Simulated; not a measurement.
# Charge state 0 of Nb_Al in AlN (P6_3mc), part 2 of 2

How does the lattice of AlN (P6_3mc) respond to Nb_Al at charge 0, and which states lie at the filling edge? The model is a cell of 72 host atoms with 1 Al taken out and 1 Nb put in.

Plane-wave PAW DFT, r2SCAN; relaxation and single points of a defect supercell.

So far: The structure; Relaxation, r2SCAN.

## Step 2: Relaxation, r2SCAN (continued)

Level of this step: plane-wave PAW DFT, r2SCAN; relaxation of all atoms of a defect supercell; PAW set soft_1.

Relaxation path:

| step | energy less that of the first step (eV) | largest force component (eV/Å) |
| --- | --- | --- |
| 1 | 0.0000 | 7.4486 |
| 2 | -3.1454 | 2.3505 |
| 3 | -3.9809 | 0.3460 |
| 4 | -4.0283 | 0.5093 |
| 5 | -4.0498 | 0.3540 |
| 6 | -4.0551 | 0.2044 |
| 7 | -4.0572 | 0.0239 |
| 8 | -4.0565 | 0.0555 |
| 9 | -4.0573 | 0.0018 |

Relaxation step 8 was tried and not accepted.

The atoms that moved most (Å, from the sites as typed, ahead of the random displacement, the mean shift of all atoms taken out):

```
atom      dx      dy      dz  length
Nb34   0.007  -0.004  -0.257   0.258
 N35   0.184  -0.107  -0.058   0.221
 N43  -0.003   0.212  -0.055   0.219
 N11  -0.185  -0.102  -0.055   0.218
 N36   0.004  -0.002   0.097   0.097
Al33   0.056  -0.033  -0.034   0.074
 Al9  -0.054  -0.030  -0.030   0.069
Al41  -0.001   0.062  -0.030   0.069
```

The largest force component ends at 0.0018 eV/Å, within the tolerance of 0.02 eV/Å. The energy fell by 4.06 eV, counted from the randomly displaced start.

Neighbours of Nb34 at the end:

```
atom  distance (Å)
 N35         2.036
 N11         2.046
 N43         2.046
 N40         2.218
 N36         2.724
Al33         2.925
Al41         2.928
 Al9         2.929
```

## Step 3: Single point

The relaxed structure is kept and the sampling changed to a 2×2×2 shifted mesh. This run also reports how far each state near the gap is spread, and the spin density at the nuclei.

The sampling is now a 2×2×2 shifted mesh.

File q0_M2.point/input.yaml:

```yaml
crystal:
  checkpoint: "../q0_M2.relax.run"
  host: checkpoint
basis:
  ecutwfc: 500
  xc_grid: 2
hamiltonian:
  xc: r2scan
  pseudopotentials: { kind: paw, paw: { folder: soft_1 } }
kpoints:
  mp_grid: { grid: [2, 2, 2], shift: [0.5, 0.5, 0.5] }
magnetization:
  spin_polarized: true
  initial_magnetization: 2
  spin_locking: { lock_magnetization: hard }
scf:
  occupations: { method: fermi_dirac, width: 0.01 }
  max_iter: 60
output:
  forces: true
  eigenvalues: true
  charged_corrections:
    epsilon: [4.49, 4.49, 4.72]
    static_epsilon: [8.15, 8.15, 9.65]
    defect_position: [0.444444, 0.555556, 0.499602]
  eigenstates: { localisation: true }
  populations: true
  efg: {}
  band_densities: [{ bands: [v1, v1] }, { bands: [c1, c1] }]
  write_density: true
  write_potential: true
  volumetric_format: npy
checkpoint:
  read: "../q0_M2.relax.run"
  write: "../q0_M2.point.run"
  compress: false
  write_wavefunctions: false
  write_every: 100000
```

Command:

```bash
> dft run input.yaml --threads 4 --pin off --max-ram 15073MiB --backend cpu --events-out ev --progress --plain --runs-dir out
```

Numbers of over 12 decimals in the logs are rounded to 6 here.

Output:

```text
[...]
crystal.checkpoint: the structure is that of <dir>, a `relax` run, at its step 9: its result, under r2scan at a charge of 0 e; 72 atoms read, 1 with a starting moment; crystal.structure_sha256 for this input is
Nb: output.efg is read without spin–orbit coupling, which moves field gradients at and beside such atoms by some per cent and up to a factor of two; PAW files take it under magnetization.noncollinear and magnetization.spin_orbit
[...]
Crystal: 72 atoms, lattice volume = 748.907 Å³
Basis set: ecut = 500 eV, 18913 PW (Γ), exchange–correlation on 144×144×150 points (8 copies of the dense FFT grid, shifted against one another)
Bands: 222, of which v1, the nominal top of the filled ones, is band 149 counted from 1 (148 counted from 0)
Symmetry: 1 space group operations
[...]
k-points: 4 of 8 (time reversal used)
[...]
Stability of the state it starts from, as read at its close in the collinear treatment: not read, because the mixer in use, unlike msr1, does not test its closes by its own steps (another_mixer); its run was given moments
Starting moments: Σ|m| = 2 μB on 1 of 72 sites; this step starts from the density that it was given
[...]
SCF iter   9: F=-37444.555412 eV  HF=-37444.555412 eV  |F-HF|=2.24e-9  |Δ(HF+E_count)|=   1.20e-8  Δρ=9.39e-7 (↑8.65e-7 ↓9.39e-7)  dr2=1.45e-8  dr2_τ=1.77e-10  dr2_m=4.55e-10  M=2.000 μB ∫|m|=2.123 μB  ethr=2.68e-11  ⟨swp⟩=6.8  Hψ=7724  notcnv=0
SCF 1 converged in 9 iterations: F = -37444.555412 eV  dr2 = 1.45e-8
[...]
this state was not tested for a lower state beside it, because the mixer in use, unlike msr1, does not test its closes by its own steps (another_mixer; see scf.mixing.algorithm and scf.lower_state_search)
SCF converged after 9 iterations
Magnetization: 2.0000 μB (150.0000 up, 148.0000 down)
Absolute magnetization: 2.1285 μB (∫|ρ↑−ρ↓|, with the PAW one-centre terms)
[...]
Per-site moments (μB) at R_I (Å): [(0.000145207, 0.776391), (0.00240475, 0.764567), (0.000139581, 0.781308), [... 69 left out ...]
Free energy (F): -37444.555412 eV
[...]
Internal energy: -37444.555412 eV  (E = F + TS)
E sigma→0 (E₀):  -37444.555412 eV
Fermi energy:    11.128982 (↑ 11.128982, ↓ 9.535165) eV
[...]
--- Forces (eV/Å), atoms counted from 1 ---
  atom   1  Al     0.02535690    -0.01098022    -0.02582712
  atom   2  Al     0.02867455    -0.00092471     0.01258514
  [... 8 atoms left out ...]
  atom  11  N      0.06643929    -0.02289569     0.01753820
  [... 1 atom left out ...]
  atom  13  Al     0.02640622    -0.02316940    -0.01257074
  [... 20 atoms left out ...]
  atom  34  Nb    -0.14044062     0.07727814    -0.00904929
  atom  35  N      0.09200187    -0.04813251     0.01479686
  atom  36  N     -0.04179573     0.02898485     0.02922883
  atom  37  Al     0.03397688    -0.01892030    -0.01875359
  [... 2 atoms left out ...]
  atom  40  N     -0.04257266     0.02160060     0.00650899
  atom  41  Al     0.03581385    -0.02342350    -0.03133780
  [... 1 atom left out ...]
  atom  43  N      0.04932577    -0.05000937     0.00897659
  [... 1 atom left out ...]
  atom  45  Al     0.03289165    -0.01055533    -0.01174290
  [... 27 atoms left out ...]
  max |Σ_I F_I| component: 4.58e-2 eV/Å
--- PAW observables at the nuclei: V_zz in 10²¹ V/m², potentials from the cell's mean, atoms counted from 1 ---
  [... 20 lines on atoms farther from the defect left out ...]
  atom  11  N  V_zz =    +0.934296   η = 0.7769   by run symmetry: allowed
            electrostatic potential = -517.102725 V   contact ρ = 1411.487860 e/Å³   contact ρ_s (e/Å³): all electrons +0.001894, valence +0.038259
  [... 2 lines on atoms farther from the defect left out ...]
  atom  13  Al V_zz =    -0.912678   η = 0.9020   by run symmetry: allowed
[...]
atom  34  Nb V_zz =    -0.775436   η = 0.4075   by run symmetry: allowed
[...]
atom  35  N  V_zz =    +0.993482   η = 0.8865   by run symmetry: allowed
[...]
atom  36  N  V_zz =    +1.596717   η = 0.0050   by run symmetry: allowed
[...]
atom  37  Al V_zz =    -0.962618   η = 0.7708   by run symmetry: allowed
[...]
atom  40  N  V_zz =    +0.589997   η = 0.0105   by run symmetry: allowed
[...]
atom  41  Al V_zz =    -0.947810   η = 0.4772   by run symmetry: allowed
[...]
atom  43  N  V_zz =    +0.932713   η = 0.7848   by run symmetry: allowed
[...]
atom  45  Al V_zz =    -0.913205   η = 0.9010   by run symmetry: allowed
[...]
--- Band table (eV; the first three rows and the last of 8) ---
[...]
[... further k-points left out ...]
--- Löwdin populations: 72 sites ---
  site symbol       q [e]    m [muB]
     0     Al      1.8621     0.0009
     1     Al      1.8773     0.0111
  [... 8 atoms left out ...]
    10      N      5.9625     0.0256
  [... 1 atom left out ...]
    12     Al      1.8773     0.0076
  [... 20 atoms left out ...]
    33     Nb     12.1079     1.6956
    34      N      5.9582     0.0256
    35      N      6.0296     0.0052
    36     Al      1.8773     0.0075
  [... 2 atoms left out ...]
    39      N      5.9943     0.0185
    40     Al      1.8774     0.0089
  [... 1 atom left out ...]
    42      N      5.9624     0.0257
  [... 1 atom left out ...]
    44     Al      1.8772     0.0076
  [... 27 atoms left out ...]
  spilling = 0.008209 (of n_electrons = 298.000000)
--- Band densities, each state counted as filled ---
  window                                       electrons  max residual (eV)  cut levels
  bands: [v1, v1]                    1.000000 + 1.000000             1.9e-4           0
  bands: [c1, c1]                    1.000000 + 1.000000             2.2e-4           0
```

The job ended after 84 s (4 threads of Intel Xeon 6975P-C (Granite Rapids), shared host; peak memory 4.7 GiB).

Under r2SCAN at a 2×2×2 shifted mesh the largest force component on this structure is 0.14 eV/Å, so it isn't at rest in these settings.

States next to the filling edge at the first k-point, on the run's own zero (eigenstates.tsv). The participation number counts the atoms that a state is spread over, of 72; bands count from 0.

```
spin  band  energy (eV)  occupation  participation  largest share on  share
down   142        6.604        1.00           31.0               N11   0.10
down   143        6.745        1.00           43.4                N8   0.04
down   144        6.787        1.00           38.7               N35   0.05
down   145        6.829        1.00           36.8               N40   0.05
down   146        6.881        1.00           22.2               N35   0.13
down   147        6.944        1.00           46.1               N51   0.03
down   148       12.108        0.00            5.6              Nb34   0.40
down   149       12.212        0.00            4.3              Nb34   0.47
down   150       12.380        0.00            5.4              Nb34   0.41
down   151       12.635        0.00            5.2              Nb34   0.42
down   152       12.979        0.00           14.7              Nb34   0.22
  up   144        6.765        1.00           40.7               N27   0.04
  up   145        6.807        1.00           37.6               N15   0.05
  up   146        6.848        1.00           30.6               N35   0.09
  up   147        6.928        1.00           45.8               N51   0.03
  up   148       10.351        1.00            2.6              Nb34   0.61
  up   149       10.395        1.00            2.7              Nb34   0.60
  up   150       11.862        0.00            5.7              Nb34   0.39
  up   151       12.112        0.00            4.9              Nb34   0.43
  up   152       12.707        0.00            9.0              Nb34   0.30
  up   153       13.183        0.00           65.3               Al1   0.03
  up   154       13.262        0.00           63.7              Nb34   0.03
```

Under r2SCAN at the first k-point of a 2×2×2 shifted mesh, the highest filled state is spin up, spread over 3 of 72 atoms, and the lowest empty one, 1.47 eV above it, is spin up, spread over 6 of 72 atoms.

Valence electrons by atom (Löwdin), nearest atoms first, with the excess over far atoms of the same element, which can also hold differences between inequivalent host sites (the log counts sites from 0):

```
atom  distance from the centre (Å)  electrons  excess
Nb34                          0.25     12.108       -
 N40                          1.96      5.994  -0.077
 N35                          2.10      5.958  -0.113
 N43                          2.11      5.962  -0.109
 N11                          2.11      5.962  -0.109
 N36                          2.98      6.030  -0.042
Al37                          3.07      1.877   0.015
Al45                          3.08      1.877   0.015
```

The largest moments in the atoms' spheres: Nb34 0.79, N35 0.02, N43 0.02, N11 0.02, N40 0.02, N36 0.00 μB.

Contact couplings A = (2/3) μ0 ge μB gN μN ρs / (2S h), for each element's most abundant magnetic isotope:

| atom | isotope | distance from the centre (Å) | contact spin density (e/Å³) | A (MHz) |
| --- | --- | --- | --- | --- |
| Nb34 | 93Nb | 0.25 | -3.62 | -294.0 |
| Al33 | 27Al | 3.13 | 0.160 | 13.8 |
| Al9 | 27Al | 3.13 | 0.152 | 13.1 |
| Al41 | 27Al | 3.13 | 0.151 | 13.1 |
| Al26 | 27Al | 3.15 | 0.118 | 10.2 |
| Al58 | 27Al | 3.15 | 0.118 | 10.2 |
| Al2 | 27Al | 3.15 | 0.117 | 10.1 |
| Al66 | 27Al | 3.15 | 0.117 | 10.1 |
| Al10 | 27Al | 3.15 | 0.116 | 10.0 |
| Al42 | 27Al | 3.15 | 0.116 | 10.0 |

Spin density in the ac plane at fractional y = 0.556, through the centre, with atoms of Al and N and Nb within 0.45 Å of it.

Ten even steps from '_' (-0.02 e/Å³) to '@' (0.41 e/Å³), each cell a mean:
```
____________________________________________________
____________________________________________________
____________________________________________________
____________________________________________________
____________________________________________________
____________________________________________________
____________________..______________________________
____________________________________________________
____________________________________________________
__________________....____....______________________
________________..--++..--++::..____________________
________________..==%%++####--______________________
__________________..==****--..______________________
________________..==@@++##%%--______________________
________________..--==..::==::______________________
__________________....____....______________________
____________________________________________________
____________________________________________________
____________________________________________________
____________________________________________________
____________________________________________________
____________________________________________________
____________________________________________________
____________________________________________________
```
Columns run along a (9.3 Å), rows up along c (10.0 Å). Atoms in or near the plane, at fractional coordinates: Al at (0.11, 0.50), N at (0.11, 0.19), Al at (0.11, 0.00), N at (0.11, 0.69), Nb at (0.44, 0.47), N at (0.44, 0.20), Al at (0.44, 0.00), N at (0.44, 0.70), Al at (0.78, 0.50), N at (0.78, 0.19), Al at (0.78, 0.00), N at (0.78, 0.69).

Electrostatic potential energy in the ac plane at fractional y = 0.556, through the centre, with atoms of Al and N and Nb within 0.45 Å of it. With pseudopotentials it is smooth inside the atoms' cores, unlike the true potential.

Ten even steps from '_' (-41 eV) to '@' (11 eV), each cell a mean:
```
%%##%%@@####@@@@@@####@@%%**%%@@@@%%##%%@@%%##%%@@@@
@@##****##%%@@@@@@%%##****##@@@@@@@@%%******%%@@@@@@
@@@@%%%%@@@@@@@@@@@@@@%%@@@@@@@@@@@@@@@@%%@@@@@@@@@@
@@@@@@@@@@@@@@@@@@@@@@@@@@@@@@@@@@@@@@@@@@@@@@@@@@@@
@@@@@@@@@@@@%%%%%%@@@@@@@@@@@@%%%%@@@@@@@@@@@@@@%%%%
%%@@####%%@@####%%@@%%**##%%%%####%%@@%%**%%@@%%####
%%**....==%%%%##%%%%==__..**%%%%##%%##--__--##%%##%%
@@++____--@@@@@@@@@@==__..**@@@@@@@@##::__::##@@@@@@
@@%%++++##@@@@@@@@@@%%++**@@@@@@@@@@@@**==**@@@@@@@@
@@%%####%%@@@@@@@@@@@@%%%%@@@@@@@@@@@@%%####%%@@@@@@
%%**####**%%@@@@@@%%++----**%%@@@@@@####%%####%%@@@@
####@@@@####@@@@%%++______::**@@@@%%**%%@@@@**%%@@@@
####%%@@####@@@@%%==________++@@@@@@####@@%%##%%@@@@
@@##****##@@@@@@@@**..____::##@@@@@@%%##****%%@@@@@@
@@@@@@%%@@@@@@@@@@%%**==++##@@@@@@@@@@@@%%@@@@@@@@@@
@@@@@@@@@@@@@@@@@@@@@@%%%%@@@@@@@@@@@@@@@@@@@@@@@@@@
@@@@@@@@@@@@%%%%@@@@@@@@@@@@@@%%%%@@@@@@@@@@@@%%%%%%
%%@@####%%@@%%##%%@@%%++**%%@@%%##%%@@%%##%%@@%%####
%%**::..++%%%%%%%%%%--__..++%%%%%%%%%%--..--##%%##%%
@@++____--@@@@@@@@@@==__..**@@@@@@@@##::__..##@@@@@@
@@%%++==##@@@@@@@@@@%%****%%@@@@@@@@@@**==**@@@@@@@@
@@%%####%%@@@@@@@@@@%%####%%@@@@@@@@@@%%##%%@@@@@@@@
%%**####**%%@@@@@@##**%%##**%%@@@@@@##########@@@@@@
####@@@@%%##@@@@@@##%%@@@@####@@@@%%**@@@@@@**%%@@@@
```
Columns run along a (9.3 Å; values clipped at the 3rd and 97th percentile), rows up along c (10.0 Å). Atoms in or near the plane, at fractional coordinates: Al at (0.11, 0.50), N at (0.11, 0.19), Al at (0.11, 0.00), N at (0.11, 0.69), Nb at (0.44, 0.47), N at (0.44, 0.20), Al at (0.44, 0.00), N at (0.44, 0.70), Al at (0.78, 0.50), N at (0.78, 0.19), Al at (0.78, 0.00), N at (0.78, 0.69).

Valence density in the ac plane at fractional y = 0.556, through the centre, with atoms of Al and N and Nb within 0.45 Å of it. It is the smooth field of the valence electrons, not physical close to the nuclei.

Values in e/Å³, 13 rows by 16 columns, each cell a mean:
```
0.3 0.1 0.1 0.4 0.5 0.4 0.2 0.1 0.3 0.5 0.5 0.2 0.1 0.2 0.4 0.5
0.2 0.1 0.1 0.2 0.3 0.2 0.1 0.1 0.2 0.2 0.2 0.1 0.1 0.1 0.2 0.3
0.2 0.4 0.4 0.2 0.1 0.2 0.4 0.5 0.3 0.1 0.1 0.3 0.4 0.3 0.2 0.1
0.7 2.5 2.3 0.6 0.2 0.5 2.0 2.8 1.1 0.2 0.3 1.3 2.8 1.7 0.4 0.2
0.5 2.0 1.8 0.4 0.1 0.3 1.3 1.9 0.7 0.2 0.2 0.9 2.2 1.3 0.3 0.1
0.2 0.3 0.3 0.2 0.1 0.2 0.8 1.2 0.5 0.1 0.1 0.2 0.3 0.2 0.1 0.1
0.3 0.1 0.1 0.3 0.3 0.6 3.7 4.7 2.2 0.3 0.3 0.2 0.1 0.1 0.4 0.4
0.3 0.1 0.1 0.3 0.3 0.5 2.1 2.9 1.2 0.3 0.3 0.2 0.1 0.2 0.4 0.4
0.1 0.1 0.1 0.1 0.2 0.2 0.2 0.3 0.2 0.2 0.1 0.1 0.1 0.1 0.2 0.2
0.4 1.2 1.1 0.4 0.2 0.3 1.2 1.6 0.7 0.2 0.2 0.6 1.3 0.8 0.3 0.2
0.8 3.0 2.7 0.6 0.2 0.4 2.1 2.9 1.1 0.2 0.3 1.4 3.2 2.0 0.4 0.2
0.3 1.0 0.8 0.3 0.1 0.2 0.5 0.7 0.3 0.1 0.1 0.5 1.1 0.6 0.2 0.1
0.2 0.1 0.1 0.2 0.2 0.2 0.1 0.1 0.2 0.2 0.2 0.2 0.1 0.1 0.2 0.2
```
Columns run along a (9.3 Å), rows up along c (10.0 Å). Atoms in or near the plane, at fractional coordinates: Al at (0.11, 0.50), N at (0.11, 0.19), Al at (0.11, 0.00), N at (0.11, 0.69), Nb at (0.44, 0.47), N at (0.44, 0.20), Al at (0.44, 0.00), N at (0.44, 0.70), Al at (0.78, 0.50), N at (0.78, 0.19), Al at (0.78, 0.00), N at (0.78, 0.69).

From the caveats of place-levels on the r2SCAN run of this state at a 2×2×2 shifted mesh, each cut to its opening words:

- charge 0 (2 μB): its displacements don't fall off away from the defect: farther atoms stand 0.011 Å off the host's places
- charge 0 (2 μB): flagged: stability check not made

## Step 4: Results

| Item | Value |
| --- | --- |
| charge | 0 |
| total moment | 2.00 μB, locked in the input |
| energy gained in the first finished relaxation of this state as set up | 4.06 eV, from the randomly displaced start |
| largest displacement from the ideal sites | 0.26 Å |
| neighbours of Nb34 | N 2.04, N 2.05, N 2.05, N 2.22, N 2.72, Al 2.93, Al 2.93, Al 2.93 Å |
| move of Nb34 off its site | 0.26 Å |
| highest filled state at the first k-point | spin up, spread over 3 of 72 atoms |
| lowest empty state at the first k-point | 1.47 eV above it, spin up, spread over 6 of 72 atoms |
| largest contact hyperfine coupling | -294 MHz (93Nb, Nb34) |

**Reading.** At charge 0 the cell relaxes by 4.06 eV from its start (a figure that depends in part on that start) in its first finished relaxation; after the last one (r2SCAN) atoms stand up to 0.26 Å from the ideal sites; at the first k-point the highest filled state is spread over 3 of 72 atoms and the lowest empty one lies 1.47 eV above it. place-levels (r2SCAN) holds charge 0 at 2 μB (lowest) and 0 μB (0.76 eV over the lowest), and puts (+1/0) at 3.06 eV and (0/−1) at 4.56 eV above the valence top, with a gap of 4.88 eV. The energy fell by 4.057 eV from the randomly displaced start; against the sites as typed, Nb34 ends farthest off, by 0.26 Å, once the mean shift is taken out. Limits: r2SCAN makes the gap too small and tends to spread out bound carriers; force components of up to 0.14 eV/Å remain in a run at the final settings.

[Logs are printed without paths, hosts, clocks, repeated set-up lines and the standing remarks that a program may print on its own settings, such as how far it seeks lower states.]

[Hosts, paths, dates, database ids (printed as entryN), source tags and the programs' standing remarks are cut or masked in the printed files.]

[A defect's name tells the site on which it was built; relaxed atoms can leave that site.]

[For some hosts the program warned that the k-mesh of the response run may be too coarse for force constants and the static dielectric constant; such warnings are not shown here.]
